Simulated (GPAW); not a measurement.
# Calculated records

```
! title: Cu2GeS3 (Cc): the Ge K absorption edge
! method: X-ray absorption from dipole matrix elements to empty bands, plane-wave PAW LDA (and 1 further level or step)
! program: GPAW 26.7.0
! settings of one run: absorber element Ge, edge K, core hole XCH, cutoff 430 eV, 3×3×3 k-mesh, smearing width 0.1 eV, charge keyword -1 e, hole distance 6.418 Å, k mesh spectrum 3×3×3, empty bands 133, core width tabulated 1.96 eV
! cost: 4 runs, 2.7 min in all on 4 MPI ranks of Intel Xeon Platinum 8488C (Sapphire Rapids), shared host (the runs of this entry)
! notes: The script folds with a Gaussian, whereas the core hole’s own line is a Lorentzian, so the onset is too steep and the first peak too high. The unit cell’s mesh shows no gap over 0.35 eV. That is right for a metallic compound; for a small-gap or correlated insulator it would be the fault of the functional or of the assumed magnetic order, and the hole would be screened too well. The holes are only 6.4 Å apart, so the shape is probably not converged with cell size; no larger cell was run here. The mesh is coarse (0.39 Å⁻¹ between points), so small maxima may be mesh ripples. The structure is a computed Materials Project entry and may be a hypothetical form.
! absorber and edge: Ge K, atom 1 of the ground-state input (counted from 1)
! surroundings: 2 S at 2.21 Å, 1 S at 2.32 Å and 1 S at 2.35 Å (distorted tetrahedral, site symmetry 1)
! highest intensity below 24 eV: 1.8 eV above the zero, height 2.73
CELL_PARAMETERS angstrom
3.20889 -5.60147 0.00000
3.20889 5.60147 0.00000
-2.10434 0.00000 6.08623
ATOMIC_POSITIONS crystal
Ge 0.72359 0.54872 0.37919
Ge 0.54872 0.72359 0.87919
Cu 0.37284 0.86895 0.36024
Cu 0.03060 0.20058 0.36003
Cu 0.86895 0.37284 0.86024
Cu 0.20058 0.03060 0.86003
S 0.41344 0.57797 0.49355
S 0.57797 0.41344 0.99355
S 0.91580 0.08466 0.98477
S 0.08466 0.91580 0.48477
S 0.25029 0.74456 0.98722
S 0.74456 0.25029 0.48722
```

[Logs are printed without paths, hosts, clocks, repeated set-up lines and the standing remarks that a program may print on its own settings, such as how far it seeks lower states.]

[Hosts, paths, dates, database ids (printed as entryN), source tags and the programs' standing remarks are cut or masked in the printed files.]

[Lists of maxima count a maximum above −3 eV only where it reaches 4 % of the highest in the window and stands out from its surroundings by 2 % of it (1.5 % where it reaches 55 %); shoulders and weaker maxima are passed over, and of the rest the first, up to two pre-edge ones and the few strongest are named.]
